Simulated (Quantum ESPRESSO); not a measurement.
# BN under biaxial strain, [001] free

How do the gap, the valleys and the masses of BN change in a film strained to its substrate, grown along [001]? The cell was relaxed beforehand at this level; its volume lies 1.5 % under that of the starting entry.

Method: DFT PBEsol, scalar-relativistic, plane waves, GBRV ultrasoft pseudopotentials, in Quantum ESPRESSO 7.5.

### Step 1. Set-up

Symmetry: F-43m, No. 216, cubic system. The conventional cell has a = 3.607 Å, b = 3.607 Å, c = 3.607 Å, α = 90.00°, β = 90.00°, γ = 90.00°. Nearest to B lie 4 N at 1.56 Å. N has 4 B at 1.56 Å nearest. Farther neighbours and most contacts between anions are not listed.

As a file:

```cif
data_structure
_symmetry_space_group_name_H-M 'P 1'
_symmetry_Int_Tables_number 1
_cell_length_a 2.5508
_cell_length_b 2.5508
_cell_length_c 2.5508
_cell_angle_alpha 60.000
_cell_angle_beta 60.000
_cell_angle_gamma 60.000
_cell_volume 11.74
loop_
_atom_site_label
_atom_site_type_symbol
_atom_site_fract_x
_atom_site_fract_y
_atom_site_fract_z
_atom_site_occupancy
B1 B 0.00000 0.00000 0.00000 1
N2 N 0.25000 0.25000 0.25000 1
```

### Step 2. Ground state

The ground state of the cell from which the strained cells are made.

The input, scf.in:

```
&CONTROL
  calculation = 'scf'
  prefix      = 'x'
  outdir      = './tmp'
  pseudo_dir  = './pseudo'
  tprnfor     = .true.
  tstress     = .true.
/
&SYSTEM
  ibrav       = 0
  nat         = 2
  ntyp        = 2
  ecutwfc     = 45.0
  ecutrho     = 270.0
  occupations = 'fixed'
  nbnd        = 6
/
&ELECTRONS
  conv_thr         = 1.0d-12
  mixing_beta      = 0.7
  electron_maxstep = 100
/
ATOMIC_SPECIES
 B      10.8100  B.upf
 N      14.0070  N.upf
CELL_PARAMETERS angstrom
     0.000000000    1.803680610    1.803680610
     1.803680610    0.000000000    1.803680610
     1.803680610    1.803680610    0.000000000
ATOMIC_POSITIONS crystal
 B      0.000000000   0.000000000   0.000000000
 N      0.250000000   0.250000000   0.250000000
K_POINTS automatic
 8 8 8 0 0 0
```

On the command line:

```
$ OMP_NUM_THREADS=1 mpirun -n 3 pw.x -nk 3 -in scf.in > scf.out
```

What it wrote:

```text
Program PWSCF v.7.5

     This program is part of the open-source Quantum ESPRESSO suite
     for quantum simulation of materials; please cite
         "P. Giannozzi et al., J. Phys.:Condens. Matter 21 395502 (2009);
         "P. Giannozzi et al., J. Phys.:Condens. Matter 29 465901 (2017);
         "P. Giannozzi et al., J. Chem. Phys. 152 154105 (2020);
     in publications or presentations arising from this work. More details at

     Message from routine setup:
[...]
Total force =     0.000000     Total SCF correction =     0.000000

     Computing stress (Cartesian axis) and pressure

          total   stress  (Ry/bohr**3)                   (kbar)     P=        0.23
[...]
-0.00000000   0.00000159  -0.00000000           -0.00        0.23       -0.00
  -0.00000000  -0.00000000   0.00000159           -0.00       -0.00        0.23

     Writing all to output data dir ./tmp/x.save/ :
     XML data file, charge density, pseudopotentials, collected wavefunctions

   JOB DONE.
[key lines of the parts left out:]
!    total energy              =     -26.64809740 Ry
convergence has been achieved in  11 iterations
```

The job ended after 3.5 s (3 MPI ranks of Intel Xeon at 2.80GHz (Skylake/Cascade Lake), shared host; peak memory 0.08 GiB).

A gap read on the k-mesh alone can miss the band edges.

Numbers from this step:

* free energy: -362.5658 eV
* energy per atom: -181.2829 eV
* volume per atom: 5.868 Å³
* pressure: 0.02300 GPa
* gap on the ground-state mesh: 4.291 eV

At this level the gap is 4.29 eV on the k-mesh of the self-consistent run, which can miss the band edges.

### Step 3. Cell, strain +0 %

The unstrained member of the series.

Changes to scf.in since step 2:

```diff
@@ -14,7 +14,8 @@
   ecutrho     = 270.0
-  occupations = 'fixed'
-  nbnd        = 6
+  occupations = 'smearing'
+  smearing    = 'gaussian'
+  degauss     = 0.001
 /
 &ELECTRONS
-  conv_thr         = 1.0d-12
+  conv_thr         = 1.0d-10
   mixing_beta      = 0.7
@@ -26,4 +27,4 @@
 CELL_PARAMETERS angstrom
-     0.000000000    1.803680610    1.803680610
-     1.803680610    0.000000000    1.803680610
+     0.000000000    1.803680610    1.803733180
+     1.803680610    0.000000000    1.803733180
      1.803680610    1.803680610    0.000000000
```

What it wrote:

```text
[banner, memory and clock lines left out]
Program PWSCF v.7.5

     Message from routine setup:
     using ibrav=0 with symmetry is DISCOURAGED, use correct ibrav instead

     G-vector sticks info

     bravais-lattice index     =            0
     lattice parameter (alat)  =       4.8204  a.u.
     unit-cell volume          =      79.1987 (a.u.)^3
     number of atoms/cell      =            2
     number of atomic types    =            2
[...]
Total force =     0.000000     Total SCF correction =     0.000000

     Computing stress (Cartesian axis) and pressure

          total   stress  (Ry/bohr**3)                   (kbar)     P=        0.12
   0.00000119  -0.00000000  -0.00000000            0.18       -0.00       -0.00
   0.00000000   0.00000119   0.00000000            0.00        0.18        0.00
  -0.00000000   0.00000000  -0.00000002           -0.00        0.00       -0.00

     XML data file, charge density, pseudopotentials, collected wavefunctions
[key lines of the parts left out:]
!    total energy              =     -26.64809740 Ry
the Fermi energy is    14.8951 ev
convergence has been achieved in   8 iterations
```

It took 4.1 s on 3 MPI ranks; peak memory 0.08 GiB; 11 s of CPU time.

The pressure is 0.01 GPa.

The run ends at a pressure of 0.01 GPa.

### Step 4. Band edges, strain +0 %

Central differences along 13 directions give the curvature at each extremum. Two step lengths are used, which the caption names.

The input, bands.in:

```
&CONTROL
  verbosity = 'high'
  calculation = 'bands'
  prefix      = 'x'
  outdir      = './tmp'
  pseudo_dir  = './pseudo'
/
&SYSTEM
  nbnd = 12
  ibrav       = 0
  nat         = 2
  ntyp        = 2
  ecutwfc     = 45.0
  ecutrho     = 270.0
  occupations = 'smearing'
  smearing    = 'gaussian'
  degauss     = 0.001
/
&ELECTRONS
  diago_full_acc = .true.
  diago_thr_init = 1.0d-9
  conv_thr         = 1.0d-10
  mixing_beta      = 0.7
  electron_maxstep = 100
/
ATOMIC_SPECIES
 B      10.8100  B.upf
 N      14.0070  N.upf
CELL_PARAMETERS angstrom
     0.000000000    1.803680610    1.803733180
     1.803680610    0.000000000    1.803733180
     1.803680610    1.803680610    0.000000000
ATOMIC_POSITIONS crystal
 B      0.000000000   0.000000000   0.000000000
 N      0.250000000   0.250000000   0.250000000
K_POINTS crystal
 212
   0.000000000 -0.500000000 -0.500000000 1
   0.000000000 -0.488517413 -0.488517413 1
   0.011482587 -0.500000000 -0.488517413 1
   0.011482922 -0.488517078 -0.500000000 1
   0.008119415 -0.491880585 -0.483761169 1
  -0.008119415 -0.491880585 -0.500000000 1
   0.008119652 -0.483760933 -0.491880585 1
  -0.008119652 -0.500000237 -0.491880585 1
      [... 204 more points cut here ...]
```

On the command line:

```
$ OMP_NUM_THREADS=1 mpirun -n 3 pw.x -nk 3 -in bands.in > bands.out
```

What it wrote:

```text
[banner, memory and clock lines left out]
Program PWSCF v.7.5

     Atomic positions and unit cell read from directory:
     ./tmp/x.save/

     Message from routine setup:
     using ibrav=0 with symmetry is DISCOURAGED, use correct ibrav instead

     G-vector sticks info

     bravais-lattice index     =            0
     lattice parameter (alat)  =       4.8204  a.u.
     unit-cell volume          =      79.1987 (a.u.)^3
     number of atoms/cell      =            2
     number of atomic types    =            2
     number of electrons       =         8.00
[...]
31.9682  38.5261  44.8088  44.8096

          k =-0.7071 0.0162 0.0000 (   398 PWs)   bands (ev):

    -3.3997   2.2251   6.2472   6.2497  15.5422  20.3714  29.2161  29.2279
    31.9684  38.5111  44.7493  44.7871

          k =-0.7071 0.0000 0.0162 (   398 PWs)   bands (ev):

    -3.3997   2.2251   6.2473   6.2497  15.5422  20.3714  29.2157  29.2284
    31.9684  38.5111  44.7485  44.7879

     [... levels at further points cut ...]
          k = 0.0530 0.0155-0.0188 (   409 PWs)   bands (ev):

    -9.0331  10.9729  11.1045  11.1685  19.9792  20.1908  20.2006  21.8119
    35.6995  37.1749  38.4239  39.4623

     XML data file, pseudopotentials, collected wavefunctions
```

Run time: 7.6 s. Hardware: 3 MPI ranks; peak memory 0.08 GiB; 21 s of CPU time.

Principal masses from central differences at 0.008 and 0.03 1/Å; none where several bands meet, where no mass tensor could be fitted or where the gap at the point is too small for a parabola; 0.04 and 0.08 1/Å away from Γ, extrapolated to zero step, since the plane-wave count jumps with k; further search points (duplicates, points on the flank of a listed extremum, points without a mass tensor) are left out. Band extrema:

| band | point | k1 | k2 | k3 | valleys in the zone | degeneracy | E - E_VBM (eV) | direct gap there (eV) | m1 (m_e) | m2 (m_e) | m3 (m_e) | DOS mass of one valley (m_e) | conductivity mass (m_e) | non-parabolicity (1/eV) |
| --- | --- | --- | --- | --- | --- | --- | --- | --- | --- | --- | --- | --- | --- | --- |
| conduction | (0,-0.5,-0.5) | 0 | -0.5 | -0.5 | 3 | 1 | 4.291 | 9.264 | 0.295 | 0.295 | 0.894 | 0.427 | 0.379 | - |
| valence | Γ | 0 | 0 | 0 | 1 | 3 | 0 | 8.799 | - | - | - | - | - | - |

The gap is 4.291 eV.

### Step 5. Cell, strain -0.5 %

The strain in the plane is imposed. The free axis is adjusted in a few runs until its stress vanishes, with the ions relaxed where symmetry leaves them free; the last run is shown.

Changes to scf.in since step 3:

```diff
@@ -27,5 +27,5 @@
 CELL_PARAMETERS angstrom
-     0.000000000    1.803680610    1.803733180
-     1.803680610    0.000000000    1.803733180
-     1.803680610    1.803680610    0.000000000
+     0.000000000    1.794662207    1.807834541
+     1.794662207    0.000000000    1.807834541
+     1.794662207    1.794662207    0.000000000
 ATOMIC_POSITIONS crystal
```

On the command line:

```
$ OMP_NUM_THREADS=1 mpirun -n 3 pw.x -nk 3 -in scf.in > scf.out
```

What it wrote:

```text
[banner, memory and clock lines left out]
Program PWSCF v.7.5

     Message from routine setup:
     using ibrav=0 with symmetry is DISCOURAGED, use correct ibrav instead

     G-vector sticks info

     bravais-lattice index     =            0
     lattice parameter (alat)  =       4.8138  a.u.
     unit-cell volume          =      78.5870 (a.u.)^3
     number of atoms/cell      =            2
     number of atomic types    =            2
[...]
Total force =     0.000000     Total SCF correction =     0.000000

     Computing stress (Cartesian axis) and pressure

          total   stress  (Ry/bohr**3)                   (kbar)     P=       30.43
   0.00030978  -0.00000000  -0.00000000           45.57       -0.00       -0.00
  -0.00000000   0.00030978   0.00000000           -0.00       45.57        0.00
   0.00000000   0.00000000   0.00000103            0.00        0.00        0.15

     XML data file, charge density, pseudopotentials, collected wavefunctions
[key lines of the parts left out:]
!    total energy              =     -26.64797015 Ry
the Fermi energy is    15.1006 ev
convergence has been achieved in   8 iterations
```

Wall time 3.9 s (3 MPI ranks); peak memory 0.19 GiB.

With a free strain of +0.23 %, built into this cell, the stress on the free axis is gone.

### Step 6. Band edges, strain -0.5 %

The input, bands.in:

```
&CONTROL
  verbosity = 'high'
  calculation = 'bands'
  prefix      = 'x'
  outdir      = './tmp'
  pseudo_dir  = './pseudo'
/
&SYSTEM
  nbnd = 12
  ibrav       = 0
  nat         = 2
  ntyp        = 2
  ecutwfc     = 45.0
  ecutrho     = 270.0
  occupations = 'smearing'
  smearing    = 'gaussian'
  degauss     = 0.001
/
&ELECTRONS
  diago_full_acc = .true.
  diago_thr_init = 1.0d-9
  conv_thr         = 1.0d-10
  mixing_beta      = 0.7
  electron_maxstep = 100
/
ATOMIC_SPECIES
 B      10.8100  B.upf
 N      14.0070  N.upf
CELL_PARAMETERS angstrom
     0.000000000    1.794662207    1.807834541
     1.794662207    0.000000000    1.807834541
     1.794662207    1.794662207    0.000000000
ATOMIC_POSITIONS crystal
 B      0.000000000   0.000000000   0.000000000
 N      0.250000000   0.250000000   0.250000000
K_POINTS crystal
 318
   0.000000000  0.500000000  0.500000000 1
   0.000000000  0.511425174  0.511425174 1
   0.011425174  0.500000000  0.511425174 1
   0.011509032  0.511509032  0.500000000 1
   0.008078818  0.508078818  0.516157637 1
  -0.008078818  0.508078818  0.500000000 1
   0.008138115  0.516216933  0.508078818 1
  -0.008138115  0.499940704  0.508078818 1
      [... 310 more points cut here ...]
```

On the command line:

```
$ OMP_NUM_THREADS=1 mpirun -n 3 pw.x -nk 3 -in bands.in > bands.out
```

What it wrote:

```text
[banner, memory and clock lines left out]
Program PWSCF v.7.5

     Atomic positions and unit cell read from directory:
     ./tmp/x.save/

     Message from routine setup:
     using ibrav=0 with symmetry is DISCOURAGED, use correct ibrav instead

     G-vector sticks info

     bravais-lattice index     =            0
     lattice parameter (alat)  =       4.8138  a.u.
     unit-cell volume          =      78.5870 (a.u.)^3
     number of atoms/cell      =            2
     number of atomic types    =            2
     number of electrons       =         8.00
[...]
32.2773  38.8288  44.9377  45.1405

          k = 0.7097 0.0162 0.0000 (   392 PWs)   bands (ev):

    -3.2866   2.3354   6.3000   6.3046  15.6336  20.4829  29.4185  29.5237
    32.2773  38.8133  44.9154  45.0784

          k = 0.7097 0.0000 0.0162 (   392 PWs)   bands (ev):

    -3.2865   2.3354   6.3023   6.3026  15.6335  20.4828  29.4050  29.5349
    32.2772  38.8138  44.8788  45.1196

     [... levels at further points cut ...]
          k = 0.0648 0.0273-0.0187 (   404 PWs)   bands (ev):

    -8.9654  10.9529  11.1400  11.2911  20.1160  20.3981  20.4968  22.1566
    35.8333  37.1720  38.3485  39.6093

     XML data file, pseudopotentials, collected wavefunctions
```

Wall time 10 s (3 MPI ranks); peak memory 0.19 GiB.

Principal masses from central differences at 0.008 and 0.03 1/Å; none where several bands meet, where no mass tensor could be fitted or where the gap at the point is too small for a parabola; 0.04 and 0.08 1/Å away from Γ, extrapolated to zero step, since the plane-wave count jumps with k; further search points (duplicates, points on the flank of a listed extremum, points without a mass tensor) are left out. Band extrema:

| band | point | k1 | k2 | k3 | valleys in the zone | degeneracy | E - E_VBM (eV) | direct gap there (eV) | m1 (m_e) | m2 (m_e) | m3 (m_e) | DOS mass of one valley (m_e) | conductivity mass (m_e) | non-parabolicity (1/eV) |
| --- | --- | --- | --- | --- | --- | --- | --- | --- | --- | --- | --- | --- | --- | --- |
| conduction | (0,0.5,0.5) | 0 | 0.5 | 0.5 | 2 | 1 | 4.232 | 9.3 | 0.293 | 0.295 | 0.879 | 0.424 | 0.378 | - |
| conduction | (0.5,0.5,0) | 0.5 | 0.5 | 0 | 1 | 1 | 4.361 | 9.329 | 0.293 | 0.293 | 0.891 | 0.424 | 0.377 | - |
| valence | Γ | 0 | 0 | 0 | 1 | 2 | 0 | 8.795 | - | - | - | - | - | - |

The gap is 4.232 eV, -59 meV against the first member of the series.

### Step 7. Cell, strain +0.5 %

Changes to scf.in since step 5:

```diff
@@ -27,5 +27,5 @@
 CELL_PARAMETERS angstrom
-     0.000000000    1.794662207    1.807834541
-     1.794662207    0.000000000    1.807834541
-     1.794662207    1.794662207    0.000000000
+     0.000000000    1.812699013    1.799576963
+     1.812699013    0.000000000    1.799576963
+     1.812699013    1.812699013    0.000000000
 ATOMIC_POSITIONS crystal
```

On the command line:

```
$ OMP_NUM_THREADS=1 mpirun -n 3 pw.x -nk 3 -in scf.in > scf.out
```

What it wrote:

```text
[banner, memory and clock lines left out]
Program PWSCF v.7.5

     Message from routine setup:
     using ibrav=0 with symmetry is DISCOURAGED, use correct ibrav instead

     G-vector sticks info

     bravais-lattice index     =            0
     lattice parameter (alat)  =       4.8269  a.u.
     unit-cell volume          =      79.8084 (a.u.)^3
     number of atoms/cell      =            2
     number of atomic types    =            2
[...]
Total force =     0.000000     Total SCF correction =     0.000000

     Computing stress (Cartesian axis) and pressure

          total   stress  (Ry/bohr**3)                   (kbar)     P=      -29.04
  -0.00029612   0.00000000  -0.00000000          -43.56        0.00       -0.00
  -0.00000000  -0.00029612  -0.00000000           -0.00      -43.56       -0.00
  -0.00000000  -0.00000000   0.00000003           -0.00       -0.00        0.00

     XML data file, charge density, pseudopotentials, collected wavefunctions
[key lines of the parts left out:]
!    total energy              =     -26.64798461 Ry
the Fermi energy is    14.7615 ev
convergence has been achieved in   8 iterations
```

Elapsed: 3.6 s, on 3 MPI ranks; peak memory 0.19 GiB; 10 s of CPU time.

With a free strain of -0.23 %, built into this cell, the stress on the free axis is gone.

### Step 8. Band edges, strain +0.5 %

The input, bands.in:

```
&CONTROL
  verbosity = 'high'
  calculation = 'bands'
  prefix      = 'x'
  outdir      = './tmp'
  pseudo_dir  = './pseudo'
/
&SYSTEM
  nbnd = 12
  ibrav       = 0
  nat         = 2
  ntyp        = 2
  ecutwfc     = 45.0
  ecutrho     = 270.0
  occupations = 'smearing'
  smearing    = 'gaussian'
  degauss     = 0.001
/
&ELECTRONS
  diago_full_acc = .true.
  diago_thr_init = 1.0d-9
  conv_thr         = 1.0d-10
  mixing_beta      = 0.7
  electron_maxstep = 100
/
ATOMIC_SPECIES
 B      10.8100  B.upf
 N      14.0070  N.upf
CELL_PARAMETERS angstrom
     0.000000000    1.812699013    1.799576963
     1.812699013    0.000000000    1.799576963
     1.812699013    1.812699013    0.000000000
ATOMIC_POSITIONS crystal
 B      0.000000000   0.000000000   0.000000000
 N      0.250000000   0.250000000   0.250000000
K_POINTS crystal
 265
   0.000000000  0.500000000  0.500000000 1
   0.000000000  0.511540000  0.511540000 1
   0.011540000  0.500000000  0.511540000 1
   0.011456463  0.511456463  0.500000000 1
   0.008160012  0.508160012  0.516320025 1
  -0.008160012  0.508160012  0.500000000 1
   0.008100943  0.516260955  0.508160012 1
  -0.008100943  0.500059070  0.508160012 1
      [... 257 more points cut here ...]
```

On the command line:

```
$ OMP_NUM_THREADS=1 mpirun -n 3 pw.x -nk 3 -in bands.in > bands.out
```

What it wrote:

```text
[banner, memory and clock lines left out]
Program PWSCF v.7.5

     Atomic positions and unit cell read from directory:
     ./tmp/x.save/

     Message from routine setup:
     using ibrav=0 with symmetry is DISCOURAGED, use correct ibrav instead

     G-vector sticks info

     bravais-lattice index     =            0
     lattice parameter (alat)  =       4.8269  a.u.
     unit-cell volume          =      79.8084 (a.u.)^3
     number of atoms/cell      =            2
     number of atomic types    =            2
     number of electrons       =         8.00
[...]
31.6624  38.2195  44.4888  44.6852

          k = 0.7046 0.0163-0.0000 (   404 PWs)   bands (ev):

    -3.5103   2.1168   6.1966   6.1969  15.4534  20.2633  28.9102  29.0356
    31.6626  38.2050  44.4302  44.6639

          k = 0.7046 0.0000 0.0163 (   408 PWs)   bands (ev):

    -3.5103   2.1168   6.1943   6.1989  15.4535  20.2633  28.9234  29.0245
    31.6627  38.2046  44.4662  44.6236

     [... levels at further points cut ...]
          k = 0.0157-0.0188-0.0183 (   411 PWs)   bands (ev):

    -9.1092  11.0083  11.0650  11.1247  19.8598  19.9104  19.9200  21.4336
    35.5671  37.9594  38.2466  39.1556

     XML data file, pseudopotentials, collected wavefunctions
```

The job ended after 9.1 s (3 MPI ranks; peak memory 0.19 GiB).

Principal masses from central differences at 0.008 and 0.03 1/Å; none where several bands meet, where no mass tensor could be fitted or where the gap at the point is too small for a parabola; 0.04 and 0.08 1/Å away from Γ, extrapolated to zero step, since the plane-wave count jumps with k; further search points (duplicates, points on the flank of a listed extremum, points without a mass tensor) are left out. Band extrema:

| band | point | k1 | k2 | k3 | valleys in the zone | degeneracy | E - E_VBM (eV) | direct gap there (eV) | m1 (m_e) | m2 (m_e) | m3 (m_e) | DOS mass of one valley (m_e) | conductivity mass (m_e) | non-parabolicity (1/eV) |
| --- | --- | --- | --- | --- | --- | --- | --- | --- | --- | --- | --- | --- | --- | --- |
| conduction | (0,0.5,0.5) | 0 | 0.5 | 0.5 | 2 | 1 | 4.278 | 9.226 | 0.293 | 0.295 | 0.898 | 0.427 | 0.379 | - |
| conduction | (0.5,0.5,0) | 0.5 | 0.5 | 0 | 1 | 1 | 4.153 | 9.2 | 0.295 | 0.295 | 0.881 | 0.425 | 0.379 | - |
| valence | Γ | 0 | 0 | 0 | 1 | 1 | 0 | 8.683 | 0.513 | 0.518 | 0.518 | 0.516 | 0.516 | - |

The gap is 4.153 eV, -138 meV against the first member of the series.

(Continued in part 2 of 3.)

[Launcher and loader lines and one remark on files are left out of these logs.]

[Logs are printed without paths, hosts, clocks, repeated set-up lines and the standing remarks that a program may print on its own settings, such as how far it seeks lower states.]

[Hosts, paths, dates, database ids (printed as entryN), source tags and the programs' standing remarks are cut or masked in the printed files.]
